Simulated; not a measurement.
## AlP (F-43m): stress along the axis against strain, fitted and tested on a withheld row

The database entry behind the starting cell differs from later determinations by our own check (0.1 to 0.3 % short, probably kX units), so it need not match the best structure at ambient conditions.

System: AlP (F-43m), 1 Al and 1 P in the cell. From the study “AlP (F-43m): modes against uniaxial strain along [001]”.

Method: DFT PBE, scalar-relativistic, plane waves, PAW; PAW set soft_1. Settings shared by all rows: cutoff 420 eV. Only the zone centre was solved, so an instability at another wavevector cannot show here.

Stress is positive in compression; energies are extrapolated to zero smearing, and E0 is that at rest; the edges not held and the atoms are relaxed in each cell.

The table, with one value held back:

| strain (%) | stress along the axis (GPa) |
| --- | --- |
| -4 | 3.085 |
| -3 | 2.379 |
| -2 | 1.630 |
| -1 | ? |
| 0 | 0.006 |
| 1 | -0.871 |
| 2 | -1.781 |
| 3 | -2.727 |
| 4 | -3.704 |

**Question.** Fit the rows given and predict the stress along the axis at strain = -1 %.

**Law.** Hooke's law makes the stress proportional to the strain at first, and higher-order elasticity bends the line, so a cubic is fitted; stress is positive in compression. In symbols, σ = c0 + c1 x + c2 x² + c3 x³, x in %, with stress along the axis in GPa.

**Fit.** Least squares on 8 rows gives c0 = 0.0034379, c1 = -0.85422, c2 = -0.019604 and c3 = 3.5131e-4.

| strain (%) | computed | fit | computed − fit |
| --- | --- | --- | --- |
| -4 | 3.085 | 3.0842 | 0.0008 |
| -3 | 2.379 | 2.3802 | -0.0012 |
| -2 | 1.630 | 1.6307 | -0.0007 |
| 0 | 0.006 | 0.0034 | 0.0026 |
| 1 | -0.871 | -0.8700 | -0.0010 |
| 2 | -1.781 | -1.7806 | -0.0004 |
| 3 | -2.727 | -2.7262 | -0.0008 |
| 4 | -3.704 | -3.7046 | 0.0006 |

The slope at zero strain gives a Young’s modulus of −100 c1 = 85.4 GPa along [001].

**Prediction.** At strain = -1 % the law predicts 0.8377 GPa. The computed value is 0.837 GPa, within one unit of its last digit of the prediction. The row lies between fitted rows, so this is an interpolation. The miss is of the size of the rounding of the printed values.

Measured cost of this study's runs, whether or not they are used above (PBE, AlP, 2 atoms, cutoff 420 eV), all on 4 threads of Arm Neoverse V2, shared host:

| run | k-mesh | runs | wall time |
| --- | --- | --- | --- |
| cell relaxation | 8×8×8 | 1 | 1.5 s |
| cell relaxation | 12×12×12 | 9 | 1.5 to 5.5 s each |
| DFPT phonons | 12×12×12 | 9 | 14 to 46 s each |

[Hosts, paths, dates, database ids (printed as entryN), source tags and the programs' standing remarks are cut or masked in the printed files.]
